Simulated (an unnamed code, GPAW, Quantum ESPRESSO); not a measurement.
## Bands by layer and vacuum level of monolayer T-NiS2

Wanted: the bands by layer, the work function or ionisation potential, and valence spectra of monolayer T-NiS2.

Main program and level: unnamed code, Quantum ESPRESSO 7.5 and GPAW 26.7.0; DFT, PBEsol, plane-wave PAW, default files, scalar-relativistic, in the first sound run; inputs show where later runs differ.

Most raw output is cut from this account.

**1. The starting structure**

The structure is trigonal, space group R-3m (No. 166). The conventional cell has a = 3.313 Å, b = 3.313 Å, c = 18.437 Å, α = 90.00°, β = 90.00°, γ = 120.00°. Ni has 6 S at 2.25 Å nearest. Nearest to S lie 3 Ni at 2.25 Å. Farther neighbours and most contacts between anions are not listed.

As a file:

```cif
data_structure
_symmetry_space_group_name_H-M 'P 1'
_symmetry_Int_Tables_number 1
_cell_length_a 6.4367
_cell_length_b 6.4367
_cell_length_c 6.4367
_cell_angle_alpha 29.830
_cell_angle_beta 29.830
_cell_angle_gamma 29.830
_cell_volume 58.44
loop_
_atom_site_label
_atom_site_type_symbol
_atom_site_fract_x
_atom_site_fract_y
_atom_site_fract_z
_atom_site_occupancy
Ni1 Ni 0.00000 0.00000 0.00000 1
S2 S 0.39734 0.39734 0.39734 1
S3 S 0.60266 0.60266 0.60266 1
```

**2. The crystal that the slab is cut from**

The crystal itself, as given and without relaxation, is the reference for what the surface changes.

File input.yaml:

```yaml
crystal:
  lattice:
    - [1.6567356038, 0.9565167468, 6.1458196282]
    - [-1.6567356038, 0.9565167468, 6.1458196282]
    - [0.0, -1.9130334937, 6.1458196282]
  atoms:
    - { symbol: Ni, position: [0.0, 0.0, 0.0], spin: 1.0 }
    - { symbol: S, position: [0.3973376, 0.3973376, 0.3973376] }
    - { symbol: S, position: [0.6026624, 0.6026624, 0.6026624] }
magnetization:
  spin_polarized: true
kpoints:
  mp_grid: { grid: [8, 8, 8] }
scf:
  occupations: { method: fermi_dirac, width: 0.02 }
  n_extra_bands: 4
hamiltonian:
  xc: pbesol
  pseudopotentials: { kind: paw }
output:
  forces: true
  stress: true
```

Launch:

```console
> dft run input.yaml --threads 4 --pin off --max-ram 12288MiB --backend cpu --events-out ev --progress --plain --runs-dir out
```

Elapsed: 3.2 s, on 4 threads of Arm Neoverse V1, shared host; peak memory 0.45 GiB; 12 s of CPU time.

Numbers from this step:

```
free energy         : -7575.6250 eV
Fermi energy        : 6.681 eV
gap by band count   : 0.2745 eV
symmetry operations : 12
pressure            : -2.156 GPa
```

The starting moments died away, so the state found is non-magnetic.

**3. Relaxation**

System of this step: NiS2. The cell holds 3 atoms: 2 S and 1 Ni. Cell: a = 3.313 Å, b = 3.313 Å, c = 17.360 Å, α = 90.0°, β = 90.0°, γ = 120.0°. It derives from NiS2. How the cell was made: sheets cut from a layered crystal; 1 sheet. Regions: L1, 1 atom (1 S); L2, 1 atom (1 Ni); L3, 1 atom (1 S). Vacuum lies along c.

Levels and vacuum steps follow bond lengths, so the atoms are relaxed first. A dispersion term is on.

File input.yaml:

```yaml
crystal:
  lattice:
    - [3.313471208, 0.0, 0.0]
    - [-1.656735604, 2.86955024, 0.0]
    - [0.0, 0.0, 17.3601520702]
  atoms:
    - { symbol: S, position: [0.0, 0.0, 0.567976135] }
    - { symbol: Ni, position: [0.666666667, 0.333333333, 0.5], spin: 1.0 }
    - { symbol: S, position: [0.333333333, 0.666666667, 0.432023865] }
magnetization:
  spin_polarized: true
kpoints:
  mp_grid: { grid: [6, 6, 1] }
scf:
  occupations: { method: fermi_dirac, width: 0.02 }
  n_extra_bands: 8
hamiltonian:
  xc: pbesol
  pseudopotentials: { kind: paw }
  dispersion: d3bj
output:
  forces: true
  write_potential: true
  volumetric_format: []
relax:
  f_tol: 0.03
  max_steps: 45
  cell: { fix: [c, alpha, beta] }
```

The job ended after 5.2 s (4 threads; peak memory 0.45 GiB; 19 s of CPU time).

The steps of the relaxation:

```csv
step,energy less that of the first step (eV),largest force component (eV/Å),pressure (GPa),volume (Å³)
1,0.0000,0.4066,-1.13,165.06
2,-0.0163,0.1554,-0.48,163.48
3,-0.0197,0.0118,0.03,161.96
4*,-0.0196,0.0120,0.03,161.96
```

Relaxation steps marked * repeat the geometry before them on a plane-wave basis chosen anew for their cell, so energy and pressure can jump there.

The run keeps the 12 symmetry operations that it works with, so distortions that break them were not tested.

```csv
cell as run,before,after,change
a (Å),3.313,3.282,-0.9 %
b (Å),3.313,3.282,-0.9 %
```

The atoms that moved most (Å, along periodic axes as changes of fractional coordinates times the final cell, across vacuum about the mean position):

```csv
atom,dx,dy,dz,length
S1,0.000,0.000,-0.019,0.019
S3,0.000,0.000,0.019,0.019
```

The relaxed structure:

```xyz
3
Lattice="3.2822 0.0000 0.0000 -1.6411 2.8425 0.0000 0.0000 0.0000 17.3602" Properties=species:S:1:pos:R:3
S     0.0000    0.0000    9.8411
Ni    1.6411    0.9475    8.6801
S     0.0000    1.8950    7.5191
```

A gap read on the k-mesh alone can miss the band edges.

Numbers from this step:

- free energy: -7576.1245 eV
- Fermi energy: -0.9196 eV
- pressure: 0.02606 GPa
- gap on the k-mesh: 0.7630 eV
- ionisation potential, upper face: 5.698 eV
- upper vacuum level less the lowest empty level (Kohn–Sham affinity): 4.935 eV
- ionisation potential, lower face: 5.698 eV

The relaxation ends with a largest force component of 0.012 eV/Å. No moment survives the cycle: this start ends non-magnetic.

**4. Bands by layer**

The main run: bands along the zone's path, the projected DOS and the planar potential.

File input.yaml:

```yaml
crystal:
  lattice:
    - [3.282182835, 0.0, 0.0]
    - [-1.6410914175, 2.842453715, 0.0]
    - [0.0, 0.0, 17.3601520702]
  atoms:
    - { symbol: S, position: [0.0, 0.0, 0.5668782787] }
    - { symbol: Ni, position: [0.6666666667, 0.3333333333, 0.5], spin: 1.0 }
    - { symbol: S, position: [0.3333333333, 0.6666666667, 0.4331217213] }
magnetization:
  spin_polarized: true
kpoints:
  mp_grid: { grid: [12, 12, 1] }
scf:
  occupations: { method: fermi_dirac, width: 0.02 }
  n_extra_bands: 8
hamiltonian:
  xc: pbesol
  pseudopotentials: { kind: paw }
output:
  forces: true
  write_potential: true
  volumetric_format: []
  efg: { contact_densities: true }
  dos:
    projected: true
    de: 0.05
    e_range: [-30, 12]
    method: { smearing: { sigma: 0.12, scheme: gaussian } }
  eigenstates:
    kpoints:
      - [0.33333333, 0.33333333, 0.0]
      - [0.31666667, 0.31666667, 0.0]
      - [0.3, 0.3, 0.0]
      - [0.28333333, 0.28333333, 0.0]
      - [0.26666667, 0.26666667, 0.0]
      - [0.25, 0.25, 0.0]
      # [... 40 more points ...]
      - [0.36666667, 0.26666667, 0.0]
      - [0.35, 0.3, 0.0]
    e_range: [-8.0, 6.0]
    unfold:
      supercell_matrix: [[1, 0, 0], [0, 1, 0], [0, 0, 1]]
      layers:
        axis: 3
        edges: [0.202709, 0.40432, 0.465438, 0.534562, 0.59568, 0.797291]
```

The job ended after 7.5 s (4 threads; peak memory 0.56 GiB).

This step gave:

```
free energy                                                         : -7575.6170 eV
Fermi energy                                                        : -1.041 eV
gap on the k-mesh                                                   : 0.4794 eV
zero of energy                                                      : valence-band maximum
share of occupied states in no projected shell                      : 0.0116 of the occupied states in the window
ionisation potential, upper face                                    : 5.684 eV
upper vacuum level less the lowest empty level (Kohn–Sham affinity) : 5.205 eV
ionisation potential, lower face                                    : 5.684 eV
```

A(k,E), total, spin up over k along the path and E. Zero: valence-band maximum.

Values in eV⁻¹, 12 rows by 16 columns, each cell a mean:
```
0.01 0.01 0.01 0.03 1.03 1.57 1.65 1.59 1.48 0.77 0.79 0.79 0.78 0.68 0.02 0.01
0.01 0.01 0.01 0.01 0.04 0.08 0.14 0.11 0.06 0.03 0.04 0.06 0.08 0.04 0.01 0.01
0.02 0.02 0.02 0.02 0.04 0.06 0.08 0.07 0.05 0.04 0.04 0.04 0.04 0.03 0.02 0.02
0.07 0.12 0.16 0.10 0.33 1.12 1.59 1.40 0.83 0.78 0.78 0.83 0.89 0.41 0.11 0.07
1.58 1.45 1.44 1.59 1.42 0.67 0.24 0.41 0.91 0.87 0.91 0.88 0.81 1.29 1.56 1.59
0.17 0.26 0.57 0.92 1.54 2.14 1.78 1.96 2.00 1.25 0.23 0.10 0.08 0.09 0.13 0.16
1.62 1.52 1.54 1.74 1.34 1.19 1.53 1.37 1.15 1.54 2.18 1.41 0.71 1.27 1.59 1.62
1.37 1.87 1.55 0.94 1.07 1.55 1.62 1.60 1.35 1.36 1.65 2.74 3.50 2.52 1.80 1.35
2.13 1.71 1.63 1.62 1.35 0.37 0.24 0.27 0.78 1.13 0.98 1.08 1.06 1.59 1.71 2.13
0.52 0.99 1.46 1.91 2.16 2.01 1.76 1.86 2.17 1.98 1.93 1.55 1.50 1.33 1.28 0.54
2.08 1.61 1.20 0.74 0.37 0.52 0.75 0.67 0.36 0.64 0.87 0.54 0.23 0.33 1.05 2.04
0.08 0.07 0.05 0.04 0.04 0.04 0.04 0.04 0.04 0.04 0.06 0.47 0.79 0.75 0.33 0.08
```
Columns: k along the path (Å⁻¹) from 0 to 3.02; rows upwards: E (eV) from -7.47 to 5.93.

A(k,E), total, spin dn over k along the path and E. Zero: valence-band maximum.

Ten even steps from '0' (0.01 eV⁻¹) to '9' (5.11 eV⁻¹), each cell a mean:
```
000000004432113442221000120000
000000000023432000001222100000
000000000000000000000000000000
000000000000000000000000000000
000000000000000000000000000000
000000000000000000000000000000
000000000124543221111111000000
012222223431002111112333443200
542222332100000122221000002345
001110000024442101000000000000
000012235652125654200000000000
012221353112321123542100000010
543335311222222221234533455545
234543221001111012234589754332
332000013554445532223321222333
555433342000000022000111113455
000145310000000002444444454100
002222455555555544432211111210
543443223332223332210111122245
333100000000000000022100000123
000000000000000000000222222100
000000000000000000000000000000
```
Columns: k along the path (Å⁻¹) from 0 to 3.02; rows upwards: E (eV) from -7.47 to 5.93.

A(k,E), top over k along the path and E. Zero: valence-band maximum.

Ten even steps from '0' (0.00 eV⁻¹) to '9' (1.54 eV⁻¹), each cell a mean:
```
000000018973236995321000120000
000000000147875100001222100000
000000000000000000000000000000
000000000000000000000000000000
000000000000000000000000000000
000000000000000000000000000000
000000000011111000000000000000
001111111110001000001222222100
331111111000000011111000001233
000000000001110000000000000000
000002234541113443100000000000
001110111013331111221000000000
111112100111111100011221222211
000110000000000000001223211000
111000000000000000000000010111
332210000000000000000000001223
000012100000000000111111111000
000001222100000122211100000000
111111001222222211000000111111
001000000000000000000000000000
000000000000000000000000000000
000000000000000000000000000000
```
Columns: k along the path (Å⁻¹) from 0 to 3.02; rows upwards: E (eV) from -7.47 to 5.93.

A(k,E), middle over k along the path and E. Zero: valence-band maximum.

Values in eV⁻¹, 12 rows by 16 columns, each cell a mean:
```
0.0 0.0 0.0 0.0 0.1 0.2 0.3 0.2 0.2 0.2 0.4 0.4 0.5 0.4 0.0 0.0
0.0 0.0 0.0 0.0 0.0 0.0 0.0 0.0 0.0 0.0 0.0 0.0 0.0 0.0 0.0 0.0
0.0 0.0 0.0 0.0 0.0 0.0 0.1 0.0 0.0 0.0 0.0 0.0 0.0 0.0 0.0 0.0
0.1 0.1 0.1 0.1 0.2 0.8 1.2 1.1 0.6 0.5 0.5 0.6 0.7 0.3 0.1 0.1
1.5 1.3 1.3 1.3 1.1 0.5 0.1 0.3 0.8 0.8 0.9 0.9 0.8 1.2 1.4 1.5
0.2 0.3 0.5 0.6 1.0 1.2 0.6 0.8 1.2 0.8 0.2 0.1 0.1 0.1 0.1 0.2
2.4 2.0 1.8 2.0 1.4 1.1 1.4 1.2 1.1 1.6 2.2 1.5 0.9 1.6 2.1 2.4
1.9 2.5 2.2 1.4 1.4 2.4 2.7 2.6 1.9 1.8 2.2 3.4 4.3 3.3 2.4 1.9
2.1 1.8 1.7 1.7 1.7 0.6 0.4 0.4 1.1 1.3 1.1 1.2 1.2 1.6 1.8 2.1
0.4 0.8 1.3 2.0 2.5 2.5 2.4 2.4 2.6 2.2 1.9 1.4 1.2 1.1 1.0 0.4
1.4 1.1 1.0 0.7 0.4 0.5 0.7 0.6 0.4 0.7 0.7 0.4 0.1 0.2 0.7 1.4
0.1 0.1 0.0 0.0 0.0 0.0 0.0 0.0 0.0 0.0 0.1 0.3 0.5 0.5 0.2 0.1
```
Columns: k along the path (Å⁻¹) from 0 to 3.02; rows upwards: E (eV) from -7.47 to 5.93.

Peaks of A(k,E) at the labelled points: for each region the eleven nearest the zero at most, each over 6 % of that point's highest, and the highest may be left out; weight and spread sum the levels within three half widths or 0.3 eV, so near peaks share levels. Peaks of the spectral function, the first 40 of 68 rows:

```csv
point,weight on,E (eV),A (1/eV),weight near the peak,rms spread of levels (eV)
K,total,-5.81,7.44,2,0
K,total,-5.49,13.23,4,0
K,total,-3.33,15.38,6,0.06
K,total,-2.43,6.768,2,0
K,total,-1.55,12.89,4,0
K,total,0.79,12.75,4,0
K,top,-5.81,0.323,0.085,0
K,top,-5.49,0.633,0.192,0
K,top,-3.33,1.384,0.535,0.059
K,top,-1.55,0.669,0.208,0
K,top,0.79,1.366,0.429,0
K,middle,-5.81,2.073,0.516,0
K,middle,-5.49,5.07,1.55,0
K,middle,-3.35,8.508,2.742,0.03
K,middle,-2.43,5.635,1.706,0
K,middle,-1.55,9.764,3.038,0
K,middle,0.79,5.849,1.832,0
Γ,total,-5.43,6.615,2,0
Γ,total,-4.73,12.85,4,0
Γ,total,-2.71,12.82,4,0
Γ,total,-1.47,6.713,2,0
Γ,total,-0.91,6.773,2,0
Γ,total,0.01,12.8,4,0
Γ,total,1.95,12.79,4,0
Γ,total,5.15,7.999,4,0.091
Γ,total,5.31,8.031,4,0.091
Γ,top,-5.43,1.012,0.318,0
Γ,top,-1.47,0.57,0.165,0
Γ,top,-0.91,1.423,0.439,0
Γ,top,0.01,0.74,0.227,0
Γ,top,1.95,0.692,0.215,0
Γ,top,5.15,2.382,1.166,0.091
Γ,top,5.31,2.262,1.166,0.091
Γ,middle,-5.43,2.971,0.877,0
Γ,middle,-4.73,9.017,2.818,0
Γ,middle,-2.71,11.16,3.496,0
Γ,middle,-1.47,3.958,1.201,0
Γ,middle,-0.91,1.86,0.527,0
Γ,middle,0.01,1.742,0.529,0
Γ,middle,1.95,4.976,1.559,0
```

The DOS has structure finer than the step of the table below, so its rows give means over 1 eV, whole bins alone (the curve runs from -16.9 to 7.65 eV). Peaks (eV: height): total -12.3: 6.16, -5.1: 4.53, -4.3: 4.67, -2.2: 6.80; S 3p -5.1: 3.00, -0.7: 2.24, 0.8: 2.36, 1.4: 2.99; Ni 3d -4.3: 2.52, -3.9: 1.97, -2.9: 1.88, -2.2: 5.57; S 3s -12.3: 5.55; Ni 4s -14.8: 0.229, 5.6: 0.392, 6.4: 0.343, 7.0: 0.412.

* holds the states left over by the projection beside any projected weight of its own. Table of DOS by E, zero at the valence-band maximum; means over each step; values in states/eV/cell:

```csv
E (eV),total,S 3p,Ni 3d,S 3s,Ni 4s,Ni 4p*
-16,1.8e-5,0,0,9.8e-6,7.0e-6,0
-15,0.366,0.0213,0.00130,0.218,0.125,2.2e-4
-14,0.651,0.0521,0.00463,0.458,0.134,0.00107
-13,1.27,0.0680,0.0315,1.11,0.0540,0.00252
-12,1.71,0.0199,0.126,1.55,0.0134,0.00133
-11,0,0,0,0,0,0
-10,0,0,0,0,0,0
-9,0,0,0,0,0,0
-8,0,0,0,0,0,0
-7,0.232,0.155,0.0369,0.00832,0.0290,0.00282
-6,1.32,0.889,0.269,0.0392,0.102,0.0234
-5,3.22,1.86,1.13,0.127,0.0534,0.0465
-4,3.29,1.44,1.69,0.0640,0.0422,0.0489
-3,2.33,0.812,1.42,0.0449,0.0103,0.0396
-2,4.45,1.29,2.96,0.0838,0.0528,0.0580
-1,2.53,1.50,0.961,0.0195,0.00345,0.0411
0,0.751,0.640,0.0898,0.00466,6.1e-4,0.0164
1,3.03,1.97,0.923,0.0733,0.00347,0.0587
2,0.850,0.610,0.227,0.00418,1.4e-4,0.00977
3,0,0,0,0,0,0
4,0,0,0,0,0,0
5,0.401,0.0320,0.00393,0.00872,0.0782,0.278
6,1.84,0.107,0.0105,0.0185,0.192,1.51
7,2.76,0.121,0.0165,0.0220,0.201,2.40
```

This run's widths, added to any smearing of the DOS itself: Gaussian 0.35 eV, Lorentzian 0.2 eV plus 0.08 an eV of depth. Table of intensity by binding energy, zero at the valence-band maximum; values in % of the maximum within 13 eV:

```csv
binding energy (eV),21.2 eV,100 eV,1486.7 eV,2150 eV,8047.8 eV
-1,3.53,1.97,2.34,1.92,0.702
0,30.2,8.57,10.7,8.67,2.24
1,87.4,43.8,47.5,36.4,7.83
2,92.8,94.3,95.5,72.3,17.7
3,65.8,59.0,60.4,45.8,10.9
4,88.6,59.2,64.2,50.2,14.2
5,99.3,46.5,57.0,47.4,18.1
6,51.1,18.5,25.6,22.6,11.3
7,14.8,5.63,8.75,8.18,5.01
8,4.23,2.19,4.29,4.39,3.27
9,2.18,1.55,4.40,4.94,4.33
10,1.37,1.64,6.72,7.98,7.60
11,0.953,2.93,15.6,19.1,18.8
12,-,10.2,60.6,74.8,74.6
13,-,10.1,63.6,78.9,79.5
14,-,5.23,34.1,42.5,44.0
15,-,2.78,18.3,22.9,24.2
16,-,1.16,7.03,8.73,9.09
```

Maxima picked by a test of local sharpness, so broad peaks and shoulders can be missing; peaks within 0.45 eV of a curve's cut are left out. Valence peaks, by row:

```csv
photon energy (eV),binding energy (eV),height (% of the maximum within 13 eV),main shell,its share (%)
21.2,5.071,100,S 3p,91.5
21.2,1.721,96.86,S 3p,80.85
21.2,0.7211,92.35,S 3p,93.8
100,12.42,13.3,S 3s,76.72
100,4.221,60.01,Ni 3d,81.25
100,2.171,100,Ni 3d,90.56
1487,12.47,80.85,S 3s,95.38
1487,4.271,65.04,Ni 3d,65.99
1487,2.171,100,Ni 3d,79.78
2150,12.47,100,S 3s,96.73
2150,4.321,50.89,Ni 3d,58.19
2150,2.171,75.28,Ni 3d,73.43
8048,12.47,100,S 3s,97.87
8048,4.971,18.18,S 3s,52.41
8048,2.121,18.32,S 3s,38.86
```

From the valence-band maximum. Table of planar mean, electrostatic potential by z:

```csv
z (Å),"planar mean, electrostatic potential (eV)"
0,5.68
1,5.68
2,5.68
3,5.68
4,5.68
5,5.66
6,5.24
7,-3.02
8,-8.95
9,-10.7
10,-6.95
11,4.36
12,5.62
13,5.68
14,5.68
15,5.68
16,5.68
17,5.68
```

Shapes are the site's partial DOS without matrix elements, which overweights lines from ligand s bands. Table of intensity by emission energy less the core level's binding energy, zero at the valence-band maximum; read off at these points; values in % of the unpolarised maximum:

```csv
emission energy less the core level's binding energy (eV),S K-beta,"S K-beta, E along x","S K-beta, E along y","S K-beta, E along z","S L2,3",Ni L-alpha
-16.50,0.915,0.819,0.819,1.11,4.27,0.340
-16.00,1.15,0.989,0.989,1.48,6.39,0.392
-15.50,1.54,1.26,1.26,2.10,10.7,0.465
-15.00,2.10,1.68,1.68,2.95,18.1,0.570
-14.50,2.74,2.23,2.23,3.74,26.4,0.725
-14.00,3.30,2.79,2.79,4.31,35.7,0.973
-13.50,3.71,3.22,3.22,4.69,49.3,1.40
-13.00,3.85,3.40,3.40,4.76,72.2,2.17
-12.50,3.56,3.23,3.23,4.20,98.8,3.08
-12.00,2.93,2.78,2.78,3.23,70.4,2.80
-11.50,2.49,2.45,2.45,2.56,30.3,1.87
-11.00,2.39,2.44,2.44,2.31,15.0,1.40
-10.50,2.54,2.65,2.65,2.32,8.81,1.26
-10.00,2.88,3.06,3.06,2.52,5.82,1.28
-9.50,3.42,3.70,3.70,2.88,4.16,1.41
-9.00,4.26,4.66,4.66,3.44,3.15,1.64
-8.50,5.57,6.20,6.20,4.31,2.50,2.00
-8.00,7.80,8.84,8.84,5.70,2.09,2.59
-7.50,12.1,14.1,14.1,8.16,1.89,3.61
-7.00,21.7,25.9,25.9,13.1,2.10,5.71
-6.50,39.0,47.1,47.1,22.6,3.18,9.71
-6.00,59.3,69.5,69.5,38.9,4.01,16.0
-5.50,85.3,93.4,93.4,69.1,5.79,27.6
-5.00,99.8,103,103,92.3,9.69,40.9
-4.50,93.1,97.3,97.3,84.7,5.88,54.5
-4.00,88.5,87.1,87.1,91.3,5.42,58.6
-3.50,76.8,77.9,77.9,74.5,6.67,59.0
-3.00,67.2,73.3,73.3,55.0,3.81,64.8
-2.50,67.3,66.2,66.2,69.6,3.96,83.7
-2.00,82.6,68.8,68.8,110,7.34,94.9
-1.50,90.2,73.7,73.7,123,3.81,71.1
-1.00,90.6,75.9,75.9,120,1.78,42.1
-0.75,92.2,75.4,75.4,126,1.95,30.2
-0.50,84.7,68.5,68.5,117,1.29,20.3
0.00,41.5,39.0,39.0,46.5,0.459,8.88
0.50,15.7,14.6,14.6,18.0,0.352,4.88
1.00,8.49,7.75,7.75,9.98,0.306,3.28
```

Sums over each group's atoms; left-over states aren't shared out by site. Site centres, by row:

```csv
group,element,shell,occupied states,centre of occupied part (eV),centre up to the window's top (eV)
layer 1,S,3s,1.861,-11.95,-11.43
layer 1,S,3p,4.342,-3.491,-2.186
layer 2,Ni,4s,0.6203,-9.703,-2.518
layer 2,Ni,3d,8.685,-3.198,-2.644
layer 3,S,3s,1.861,-11.95,-11.43
layer 3,S,3p,4.342,-3.491,-2.186
```

Window up to 7.7 eV. Shell moments, by row:

```csv
element,shell,occupied states an atom,centre of occupied part (eV),rms width of occupied part (eV),centre up to the window's top (eV),rms width up to the window's top (eV)
S,3s,1.861,-11.95,2.895,-11.43,3.991
S,3p,4.342,-3.491,2.326,-2.186,3.118
Ni,4s,0.6203,-9.703,4.837,-2.518,8.759
Ni,4p*,0.2789,-3.358,2.158,6.005,2.498
Ni,3d,8.685,-3.198,1.857,-2.644,2.307
```

Recipe: projected DOS times atomic cross section and asymmetry factor (linear light, 0° from the polarisation), occupied states only, Fermi edge at 300 K, a Lorentzian width of 0.2 eV growing by 0.08 eV per eV of binding energy, and a resolution of 0.35 eV. Each atom is damped by exp[−depth/(λ cos θ)], θ = 0° from the normal, λ from the universal curve. Curves are cut 10 eV under the photon energy, above any shell that the free atom's threshold puts out of reach, or at the lower edge of the window: 11.2 eV at 21.2 eV, 17 eV at 100 eV, 17 eV at 1486.7 eV, 17 eV at 2150 eV and 17 eV at 8047.8 eV. A star in tables and legends marks shells that hold the states left over by the projection (1.2 % of the filled ones), a stand-in for orbitals that the files don't project on. Matrix elements of the solid and inelastic losses aren't modelled, nor non-dipole terms, which matter above 3 keV.

Share of each shell in the spectrum's area (%), by photon energy:

```csv
shell,21.2 eV,100 eV,1486.7 eV,2150 eV,8047.8 eV
S 3s,0.0,8.2,39.3,51.6,81.4
S 3p,86.7,17.5,16.9,14.8,5.0
Ni 4s,0.1,0.3,2.4,3.5,8.5
Ni 3d,13.0,73.9,41.1,29.8,4.9
```

(Continued in part 2 of 3.)

[Logs are printed without paths, hosts, clocks, repeated set-up lines and the standing remarks that a program may print on its own settings, such as how far it seeks lower states.]

[Hosts, paths, dates, database ids (printed as entryN), source tags and the programs' standing remarks are cut or masked in the printed files.]

[Maps of the electrostatic potential energy from the unnamed code leave out the sawtooth potential of an applied field or a dipole correction, so their vacuum need not be flat; work functions include it.]
